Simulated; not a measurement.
# The (110) face of bcc W (6-atom slab): surface electronic structure

Aim: the bands that angle-resolved photoemission would see on the (110) face of bcc W (6-atom slab), and the vacuum level. Spin–orbit coupling is left out of the bands unless a step names it.

What experiments report for this system:
- Work function, clean W(110), literature thermionic value: 5.25 eV (thermionic emission (literature); single crystal used for calibration; Literature thermionic value used here to calibrate the spectrometer). Quoted in “Viable thermionic emission from graphene-covered metals”, 2012, arxiv:1204.5260.
- Band energy, binding energy below Fermi level of the Dirac-like surface resonance crossing at surface Gamma (kx = 0, ky = 0): 1.25 eV (spin-resolved time-of-flight momentum microscopy (ARPES); clean W(110) single-crystal surface; Surface resonance overlapping bulk bands, not a true gap state; crossing energy read from momentum-microscopy band sections.). “Spin texture of time-reversal symmetry invariant surface states on W(110)”, 2016, pmc:4942615.
- Relaxation, clean W(110), change of second interlayer spacing d23: 0 % (earlier experiment quoted in table; clean W(110) surface; quoted from earlier experiment, printed as 0 without uncertainty; caption gives percentage of the bulk lattice constant). Quoted in “Strain relaxation in small adsorbate islands: O on W(110)”, 2008, arxiv:0804.3953.

Calculated with an electronic-structure code; DFT, PBEsol, plane-wave PAW, scalar-relativistic; PAW set soft_1.

## 1. The structure

The cell holds 6 atoms: 6 W. Its edges and angles: a = 3.165 Å, b = 2.741 Å, c = 25.190 Å, α = 90.0°, β = 90.0°, γ = 54.7°. It derives from W. How the cell was made: stoichiometric; both faces alike; layers: 6. Regions: L1, 1 atom (1 W); L2, 1 atom (1 W); L3, 1 atom (1 W); mid, 1 atom (1 W); rest, 2 atoms (2 W). Vacuum lies along c.

## 2. Relaxation

The cut or typed positions aren't at rest, and spectra shift with geometry, so the relaxation comes first. 2 atoms are held to stand for the bulk.

Input file input.yaml:

```yaml
crystal:
  lattice:
    - [3.165, 0.0, 0.0]
    - [1.5825, 2.2379929625, 0.0]
    - [0.0, 0.0, 25.1899648123]
  atoms:
    - { symbol: W, position: [0.0, 0.0, 0.722111561] }
    - { symbol: W, position: [0.5, 0.0, 0.633266937] }
    - { symbol: W, position: [0.0, 0.0, 0.544422312] }
    - { symbol: W, position: [0.5, 0.0, 0.455577688] }
    - { symbol: W, position: [0.0, 0.0, 0.366733063] }
    - { symbol: W, position: [0.5, 0.0, 0.277888439] }
kpoints:
  mp_grid: { grid: [14, 14, 1] }
scf:
  occupations: { method: fermi_dirac, width: 0.05 }
  n_extra_bands: 8
hamiltonian:
  xc: pbesol
  pseudopotentials: { kind: paw, paw: { folder: soft_1 }, xc_functional: pbe }
output:
  forces: true
  write_potential: true
  volumetric_format: []
relax:
  f_tol: 0.03
  max_steps: 45
  constraints: [{ sites: [2, 3] }]
```

Run with:

```console
dft run input.yaml --threads 4 --pin off --max-ram 11264MiB --backend cpu --events-out ev --progress --plain --runs-dir out
```

Numbers of over 12 decimals in the logs are rounded to 6 here.

The log of the run:

```text
scf.n_extra_bands = 8 over 42 filled bands (N_el = 84.0): the run solves 50 bands
Engine: dft, x86_64-unknown-linux-gnu
Pseudopotentials: kind: paw
Pseudopotential: W, paw, valence charge 14, recommended cutoff 420 eV (normal), soft_1/W.paw
Functional definition: PBEsol
  exchange = pbesol_x
  correlation = pbesol_c
Crystal: 6 atoms, lattice volume = 178.427 Å³
Basis set: ecut = 420 eV, 3543 PW (Γ), exchange–correlation on 48×40×360 points (8 copies of the dense FFT grid, shifted against one another)
Bands: 50, of which v1, the nominal top of the filled ones, is band 42 counted from 1 (41 counted from 0)
Symmetry: 8 space group operations
Space group: Cmme (ITA 67), of the structure as read, at distance tolerance 5.6e-5 Å
k-points: 57 of 196
Non-local potential: W, projectors of the file, l = 0: 3, l = 1: 2, l = 2: 2, l = 3: 1
PAW form: soft (Blöchl's): semilocal exchange-correlation on the pseudo side does not see the compensation charge
PAW frozen core: W, regenerated for the run's functional, and the local potential with it (the file was generated under x = pbe(κ = 0.804, μ = 0.219515), c = pbe(β = 0.066725))
PAW one-centre angular grid: W, 590 points (default); XC on 64 Gauss nodes
Initial density: superposition of atomic densities (neutral atoms: chi_scale 0, normalization atom)
Initial wavefunctions: pseudopotential atomic-orbital guess
Functional: x = pbesol(κ = 0.804, μ = 0.123457), c = pbesol(β = 0.046)
SCF iter   1: F=—  HF=-61544.664633 eV  |F-HF|=—  |Δ(HF+E_count)|=         —  Δρ=5.03e-2  dr2=2.30e1  ethr=3.10e-3  ⟨swp⟩=9.8  Hψ=13974  notcnv=0
preconditioner: auto → LDOS  [metal: Δε(μ)=0.050 eV  Ē_g=5.134 eV  σ=0.050 eV  W_gap=0.24  n_scr=18 (ndim 8)  ℏωp=16.7 eV  f_vac=0.400  D(μ)=3.33/eV (n_scr^D=14)  β→1.0]
SCF iter   2: F=—  HF=-61543.227689 eV  |F-HF|=—  |Δ(HF+E_count)|=    1.44e0  Δρ=2.85e-2  dr2=8.76e0  ethr=3.10e-3  ⟨swp⟩=4.2  Hψ=7243  notcnv=0  defer=38
SCF iter   3: F=—  HF=-61542.308525 eV  |F-HF|=—  |Δ(HF+E_count)|=   9.19e-1  Δρ=5.86e-3  dr2=1.76e-1  ethr=3.10e-3  ⟨swp⟩=3.7  Hψ=6142  notcnv=0  defer=43
SCF iter   4: F=—  HF=-61542.268012 eV  |F-HF|=—  |Δ(HF+E_count)|=   4.05e-2  Δρ=1.74e-3  dr2=1.03e-2  ethr=2.09e-4  ⟨swp⟩=3.3  Hψ=6097  notcnv=0  defer=44
SCF iter   5: F=—  HF=-61542.267514 eV  |F-HF|=—  |Δ(HF+E_count)|=   4.98e-4  Δρ=5.98e-4  dr2=1.41e-3  ethr=1.22e-5  ⟨swp⟩=2.8  Hψ=5020  notcnv=0  defer=44
SCF iter   6: F=—  HF=-61542.267373 eV  |F-HF|=—  |Δ(HF+E_count)|=   1.41e-4  Δρ=1.83e-4  dr2=1.53e-4  ethr=1.68e-6  ⟨swp⟩=2.8  Hψ=4935  notcnv=0  defer=44
SCF iter   7: F=—  HF=-61542.267390 eV  |F-HF|=—  |Δ(HF+E_count)|=   1.72e-5  Δρ=7.13e-5  dr2=3.40e-5  ethr=1.82e-7  ⟨swp⟩=2.4  Hψ=4100  notcnv=0  defer=44
SCF iter   8: F=-61542.267395 eV  HF=-61542.267395 eV  |F-HF|=4.53e-7  |Δ(HF+E_count)|=   5.44e-6  Δρ=1.69e-5  dr2=1.57e-6  ethr=2.68e-8  ⟨swp⟩=14.0  Hψ=26162  notcnv=0
SCF 1 converged in 8 iterations: F = -61542.267395 eV  dr2 = 1.57e-6
  Residual-converged pass: ⟨swp⟩=1.0  Hψ=3079  notcnv=0  max |occ|·‖R‖ = 7.1e-9 eV (tolerance 1.0e-8 eV)  dr2=1.57e-6  dr2_onsite=5.88e-9  max |Δocc| = 3.6e-10
  greatest PAW one-centre occupation: 0.999 electrons in one spin orbital (limit 2), on the W atom at site 3 (counted from 0), in its partial waves of l = 0
relax step   1: F+E_penalty+E_count = -61542.26739470 eV  Δ(F+E_penalty+E_count) = +0.000e0 eV  max|allowed force component| = 8.613e-1 eV/Å  Δτ_max = 0.0000 Å  (8 SCF iters, dr2 threshold 2.25e-5 eV, accepted)
Initial density: handed on by an earlier stage of this run
Initial wavefunctions: those handed on with the density
iter 1 solved again at ethr=2.15e-3 eV; its pass at ethr=3.10e-3 eV (dr2=1.81e0 eV) is discarded
SCF iter   1: F=—  HF=-61542.376963 eV  |F-HF|=—  |Δ(HF+E_count)|=         —  Δρ=1.68e-2  dr2=1.82e0  ethr=2.15e-3  ⟨swp⟩=1.5  Hψ=11023  notcnv=0  defer=4
preconditioner: auto → LDOS  [metal: Δε(μ)=0.014 eV  Ē_g=4.981 eV  σ=0.050 eV  W_gap=0.07  n_scr=18 (ndim 8)  ℏωp=16.7 eV  f_vac=0.422  D(μ)=3.79/eV (n_scr^D=14)  β→1.0]
SCF iter   2: F=—  HF=-61542.320178 eV  |F-HF|=—  |Δ(HF+E_count)|=   5.68e-2  Δρ=1.10e-2  dr2=9.28e-1  ethr=2.15e-3  ⟨swp⟩=3.6  Hψ=6077  notcnv=0  defer=11
SCF iter   3: F=—  HF=-61542.162206 eV  |F-HF|=—  |Δ(HF+E_count)|=   1.58e-1  Δρ=2.56e-3  dr2=3.18e-2  ethr=1.11e-3  ⟨swp⟩=3.1  Hψ=5371  notcnv=0  defer=46
SCF iter   4: F=—  HF=-61542.154640 eV  |F-HF|=—  |Δ(HF+E_count)|=   7.57e-3  Δρ=7.43e-4  dr2=1.59e-3  ethr=3.79e-5  ⟨swp⟩=3.0  Hψ=5488  notcnv=0  defer=46
SCF iter   5: F=—  HF=-61542.154953 eV  |F-HF|=—  |Δ(HF+E_count)|=   3.13e-4  Δρ=2.44e-4  dr2=2.21e-4  ethr=1.89e-6  ⟨swp⟩=2.5  Hψ=4615  notcnv=0  defer=46
SCF iter   6: F=-61542.154999 eV  HF=-61542.155008 eV  |F-HF|=9.78e-6  |Δ(HF+E_count)|=   5.53e-5  Δρ=8.40e-5  dr2=2.61e-5  ethr=5.52e-8  ⟨swp⟩=12.6  Hψ=28759  notcnv=0
SCF 2 converged in 6 iterations: F = -61542.154999 eV  dr2 = 2.61e-5
  greatest PAW one-centre occupation: 0.999 electrons in one spin orbital (limit 2), on the W atom at site 4 (counted from 0), in its partial waves of l = 0
relax step   2: F+E_penalty+E_count = -61542.15499862 eV  Δ(F+E_penalty+E_count) = +1.124e-1 eV  max|allowed force component| = 1.754e0 eV/Å  Δτ_max = 0.1948 Å  (6 SCF iters, dr2 threshold 4.64e-5 eV, rejected (line search))
iter 1 solved again at ethr=6.39e-4 eV; its pass at ethr=3.10e-3 eV (dr2=5.37e-1 eV) is discarded
SCF iter   1: F=—  HF=-61542.418896 eV  |F-HF|=—  |Δ(HF+E_count)|=         —  Δρ=9.09e-3  dr2=5.36e-1  ethr=6.39e-4  ⟨swp⟩=1.8  Hψ=9717  notcnv=0  defer=40
preconditioner: auto → LDOS  [metal: Δε(μ)=0.026 eV  Ē_g=4.831 eV  σ=0.050 eV  W_gap=0.13  n_scr=18 (ndim 8)  ℏωp=16.7 eV  f_vac=0.412  D(μ)=3.48/eV (n_scr^D=14)  β→1.0]
SCF iter   2: F=—  HF=-61542.401525 eV  |F-HF|=—  |Δ(HF+E_count)|=   1.74e-2  Δρ=6.17e-3  dr2=3.22e-1  ethr=6.38e-4  ⟨swp⟩=4.0  Hψ=6156  notcnv=0  defer=40
SCF iter   3: F=—  HF=-61542.353327 eV  |F-HF|=—  |Δ(HF+E_count)|=   4.82e-2  Δρ=1.21e-3  dr2=7.73e-3  ethr=3.83e-4  ⟨swp⟩=2.9  Hψ=4781  notcnv=0  defer=44
SCF iter   4: F=—  HF=-61542.352087 eV  |F-HF|=—  |Δ(HF+E_count)|=   1.24e-3  Δρ=3.63e-4  dr2=4.52e-4  ethr=9.20e-6  ⟨swp⟩=2.7  Hψ=5063  notcnv=0  defer=44
SCF iter   5: F=—  HF=-61542.352094 eV  |F-HF|=—  |Δ(HF+E_count)|=   6.88e-6  Δρ=1.16e-4  dr2=3.81e-5  ethr=5.38e-7  ⟨swp⟩=2.9  Hψ=4751  notcnv=0  defer=44
SCF iter   6: F=—  HF=-61542.352182 eV  |F-HF|=—  |Δ(HF+E_count)|=   8.83e-5  Δρ=3.39e-5  dr2=3.87e-6  ethr=4.53e-8  ⟨swp⟩=2.8  Hψ=4663  notcnv=0  defer=44
SCF iter   7: F=—  HF=-61542.352184 eV  |F-HF|=—  |Δ(HF+E_count)|=   1.46e-6  Δρ=9.71e-6  dr2=1.94e-7  ethr=4.61e-9  ⟨swp⟩=2.5  Hψ=4334  notcnv=0  defer=44
SCF iter   8: F=-61542.352184 eV  HF=-61542.352184 eV  |F-HF|=4.02e-9  |Δ(HF+E_count)|=   2.65e-7  Δρ=2.57e-6  dr2=3.13e-8  ethr=1.19e-10  ⟨swp⟩=11.9  Hψ=22322  notcnv=0
SCF 3 converged in 8 iterations: F = -61542.352184 eV  dr2 = 3.13e-8
relax step   3: F+E_penalty+E_count = -61542.35218402 eV  Δ(F+E_penalty+E_count) = -8.479e-2 eV  max|allowed force component| = 2.806e-1 eV/Å  Δτ_max = 0.0949 Å  (8 SCF iters, accepted)
SCF iter   1: F=—  HF=-61542.363074 eV  |F-HF|=—  |Δ(HF+E_count)|=         —  Δρ=3.67e-3  dr2=1.71e-1  ethr=1.04e-3  ⟨swp⟩=3.3  Hψ=5160  notcnv=0  defer=46
preconditioner: auto → LDOS  [metal: Δε(μ)=0.011 eV  Ē_g=4.866 eV  σ=0.050 eV  W_gap=0.05  n_scr=18 (ndim 8)  ℏωp=16.7 eV  f_vac=0.417  D(μ)=3.47/eV (n_scr^D=14)  β→1.0]
SCF iter   2: F=—  HF=-61542.358262 eV  |F-HF|=—  |Δ(HF+E_count)|=   4.81e-3  Δρ=1.37e-3  dr2=1.93e-2  ethr=2.03e-4  ⟨swp⟩=2.2  Hψ=3975  notcnv=0  defer=44
SCF iter   3: F=—  HF=-61542.356399 eV  |F-HF|=—  |Δ(HF+E_count)|=   1.86e-3  Δρ=6.22e-4  dr2=2.95e-3  ethr=2.30e-5  ⟨swp⟩=3.2  Hψ=5519  notcnv=0  defer=44
SCF iter   4: F=—  HF=-61542.355926 eV  |F-HF|=—  |Δ(HF+E_count)|=   4.73e-4  Δρ=9.45e-5  dr2=2.31e-5  ethr=3.52e-6  ⟨swp⟩=2.4  Hψ=4133  notcnv=0  defer=44
SCF iter   5: F=—  HF=-61542.355931 eV  |F-HF|=—  |Δ(HF+E_count)|=   4.83e-6  Δρ=3.18e-5  dr2=5.61e-6  ethr=5.86e-9  ⟨swp⟩=14.1  Hψ=29459  notcnv=0
SCF iter   6: F=-61542.355931 eV  HF=-61542.355931 eV  |F-HF|=1.69e-7  |Δ(HF+E_count)|=   2.19e-7  Δρ=9.88e-6  dr2=5.35e-7  ethr=5.86e-9  ⟨swp⟩=12.9  Hψ=23881  notcnv=0
SCF 4 converged in 6 iterations: F = -61542.355931 eV  dr2 = 5.35e-7
relax step   4: F+E_penalty+E_count = -61542.35593078 eV  Δ(F+E_penalty+E_count) = -3.747e-3 eV  max|allowed force component| = 8.994e-2 eV/Å  Δτ_max = 0.0334 Å  (6 SCF iters, dr2 threshold 4.92e-6 eV, accepted)
SCF iter   1: F=—  HF=-61542.358147 eV  |F-HF|=—  |Δ(HF+E_count)|=         —  Δρ=1.47e-3  dr2=2.62e-2  ethr=3.58e-4  ⟨swp⟩=2.1  Hψ=4402  notcnv=0  defer=44
preconditioner: auto → LDOS  [metal: Δε(μ)=0.017 eV  Ē_g=4.848 eV  σ=0.050 eV  W_gap=0.09  n_scr=18 (ndim 8)  ℏωp=16.7 eV  f_vac=0.417  D(μ)=3.49/eV (n_scr^D=14)  β→1.0]
SCF iter   2: F=—  HF=-61542.357494 eV  |F-HF|=—  |Δ(HF+E_count)|=   6.52e-4  Δρ=5.35e-4  dr2=2.94e-3  ethr=3.12e-5  ⟨swp⟩=1.9  Hψ=3603  notcnv=0  defer=44
SCF iter   3: F=—  HF=-61542.357240 eV  |F-HF|=—  |Δ(HF+E_count)|=   2.54e-4  Δρ=2.23e-4  dr2=4.52e-4  ethr=3.50e-6  ⟨swp⟩=2.5  Hψ=4229  notcnv=0  defer=44
SCF iter   4: F=—  HF=-61542.357187 eV  |F-HF|=—  |Δ(HF+E_count)|=   5.33e-5  Δρ=3.25e-5  dr2=3.09e-6  ethr=5.38e-7  ⟨swp⟩=3.0  Hψ=4722  notcnv=0  defer=44
SCF iter   5: F=—  HF=-61542.357264 eV  |F-HF|=—  |Δ(HF+E_count)|=   7.71e-5  Δρ=1.32e-5  dr2=6.95e-7  ethr=3.67e-9  ⟨swp⟩=2.9  Hψ=5692  notcnv=0  defer=44
SCF iter   6: F=—  HF=-61542.357264 eV  |F-HF|=—  |Δ(HF+E_count)|=   1.06e-7  Δρ=5.18e-6  dr2=1.35e-7  ethr=8.28e-10  ⟨swp⟩=2.4  Hψ=4133  notcnv=0  defer=44
SCF iter   7: F=-61542.357264 eV  HF=-61542.357264 eV  |F-HF|=7.34e-9  |Δ(HF+E_count)|=   2.72e-8  Δρ=1.60e-6  dr2=1.58e-8  ethr=1.19e-10  ⟨swp⟩=11.4  Hψ=21214  notcnv=0
SCF 5 converged in 7 iterations: F = -61542.357264 eV  dr2 = 1.58e-8
relax step   5: F+E_penalty+E_count = -61542.35726392 eV  Δ(F+E_penalty+E_count) = -1.333e-3 eV  max|allowed force component| = 2.580e-3 eV/Å  Δτ_max = 0.0130 Å  (7 SCF iters, accepted)
NSCF: frozen V_eff on 57 k-points
the band table was solved once a step of the walk had ended and its energy, with any forces and stress, was formed, with the checks that follow a solve (13625 applications of the Hamiltonian). They found nothing against the state; the energy, forces and stress were not computed again (output.eigenvalues in the input reference)
WARN: The output density's exchange-correlation potential varies sharply where the density is thin. Do not read a vacuum level from v_tot or v_xc, or from such a field of the output density. On a cell that repeats whose density bears no net charge and no dipole along the vacuum's axis use v_es (v_loc + v_h of the components); under efield.dipole_correction with no amplitude use v_es + v_field, which holds any externa [...]
SCF converged after 7 iterations
Free energy (F): -61542.357264 eV
Harris-Foulkes:  -61542.357264 eV  (|F-HF|=7.34e-9)
Internal energy: -61542.328504 eV  (E = F + TS)
E sigma→0 (E₀):  -61542.342884 eV
Entropy (-TS):   -0.028760 eV (-4.793 meV/atom)
Fermi energy:    9.680026 eV
--- Per-component energies (eV) ---
  E_band       = -1569.481052
  E_kinetic    = 2527.747221
  E_local      = -89970.733458  (includes V_loc(G=0)·N_el)
  E_nonlocal   = -135.359313
  E_hartree    = 44189.672920
  E_xc         = -1592.477460
  E_vxc        = -1382.747386  (∫ρ·V_xc dr)
  E_paw        = -50707.837602  (= ΣΔE_a)
  E_vpaw       = -987.708375  (= ΣTr[D̂ρ^β])
  E_aug_tail   = 0.000895  (compensation charges beyond the density's cutoff)
  E_ewald      = 34145.327147
  E_core_change = 1.331146  (= ΣΔE_core)
  E_smearing   = -0.028760  (= −TS)
  E_closure    = -0.000000  (closes the sum)
  Σ components = -61542.357264   (vs F -61542.357264, Δ=0.00e0)
--- Forces (eV/Å), atoms counted from 1 ---
  atom   1  W      0.00000000     0.00000000    -0.00064098
  atom   2  W      0.00000000     0.00000000     0.00258003
  atom   3  W      0.00000000     0.00000000    -0.12432916
  atom   4  W      0.00000000     0.00000000     0.12432916
  atom   5  W      0.00000000     0.00000000    -0.00258003
  atom   6  W      0.00000000     0.00000000     0.00064098
  max |Σ_I F_I| component: 4.23e-18 eV/Å
--- Band table (eV; the first three rows and the last of 57) ---
  k-point 0: bands = [... 38 lower, 8.4603, 8.4659, 8.5185, 8.5419, 9.1917, 9.8075, 10.4293, 10.5432, ... 4 higher]
  k-point 1: bands = [... 38 lower, 8.4499, 8.4851, 8.4890, 8.5820, 9.1003, 9.3457, 9.6850, 10.4486, ... 4 higher]
  k-point 2: bands = [... 38 lower, 8.3247, 8.3919, 8.5963, 8.6603, 9.0133, 9.0845, 9.3135, 9.5485, ... 4 higher]
  k-point 56: bands = [... 38 lower, 7.9072, 8.0994, 8.4988, 8.7209, 9.0923, 9.7733, 10.7735, 11.1461, ... 4 higher]
--- Relaxed structure (5 steps of the walk, 4 accepted, 0 SCFs on fresh bases) ---
  F+E_penalty+E_count = -61542.35726392 eV   max|allowed force component| = 2.580e-3 eV/Å
  atoms:
    - { symbol: W, position: [0.0, 0.0, 0.717891] }
    - { symbol: W, position: [0.5, 0.0, 0.632919] }
    - { symbol: W, position: [0.0, 0.0, 0.544422312] }
    - { symbol: W, position: [0.5, 0.0, 0.455578] }
    - { symbol: W, position: [0, 0.0, 0.367081] }
    - { symbol: W, position: [0.5, 0, 0.282109] }
```

Wall time 24 s (4 threads of Intel Xeon 6975P-C (Granite Rapids), shared host); peak memory 0.76 GiB.

The steps of the relaxation:

| step | energy less that of the first step (eV) | largest force component (eV/Å) |
| --- | --- | --- |
| 1 | 0.0000 | 0.8613 |
| 2 | 0.1124 | 1.7537 |
| 3 | -0.0848 | 0.2806 |
| 4 | -0.0885 | 0.0899 |
| 5 | -0.0899 | 0.0026 |

Relaxation step 2 was tried and not accepted.

Forces are held to the 8 operations that the run works with; a distortion that breaks them can't arise in this run.

The atoms that moved most (Å):

| atom | dx | dy | dz | length |
| --- | --- | --- | --- | --- |
| W1 | 0.000 | 0.000 | -0.106 | 0.106 |
| W6 | 0.000 | 0.000 | 0.106 | 0.106 |
| W5 | 0.000 | 0.000 | 0.009 | 0.009 |
| W2 | 0.000 | 0.000 | -0.009 | 0.009 |

The relaxed structure:

```cif
data_structure
_symmetry_space_group_name_H-M 'P 1'
_symmetry_Int_Tables_number 1
_cell_length_a 3.1650
_cell_length_b 2.7410
_cell_length_c 25.1900
_cell_angle_alpha 90.000
_cell_angle_beta 90.000
_cell_angle_gamma 54.736
_cell_volume 178.43
loop_
_atom_site_label
_atom_site_type_symbol
_atom_site_fract_x
_atom_site_fract_y
_atom_site_fract_z
_atom_site_occupancy
W1 W 0.00000 0.00000 0.71789 1
W2 W 0.50000 0.00000 0.63292 1
W3 W 0.00000 0.00000 0.54442 1
W4 W 0.50000 0.00000 0.45558 1
W5 W 0.00000 0.00000 0.36708 1
W6 W 0.50000 0.00000 0.28211 1
```

This step gave:

```yaml
free_energy: -61542.3573 eV
energy_at_zero_smearing: -61542.3429 eV
smearing_term_ts: 0.02876 eV
fermi_energy: 9.680 eV
symmetry_operations: 8
work_function_upper_face: 4.859 eV
work_function_lower_face: 4.859 eV
```

The relaxation ends 15 meV an atom lower, with a largest force component of 0.0026 eV/Å on the free atoms.

[end of part 1 of 3]

[Logs are printed without paths, hosts, clocks, repeated set-up lines and the standing remarks that a program may print on its own settings, such as how far it seeks lower states.]

[Hosts, paths, dates, database ids (printed as entryN), source tags and the programs' standing remarks are cut or masked in the printed files.]

[Maps of the electrostatic potential energy from the program leave out the sawtooth potential of an applied field or a dipole correction, so their vacuum need not be flat; work functions include it.]
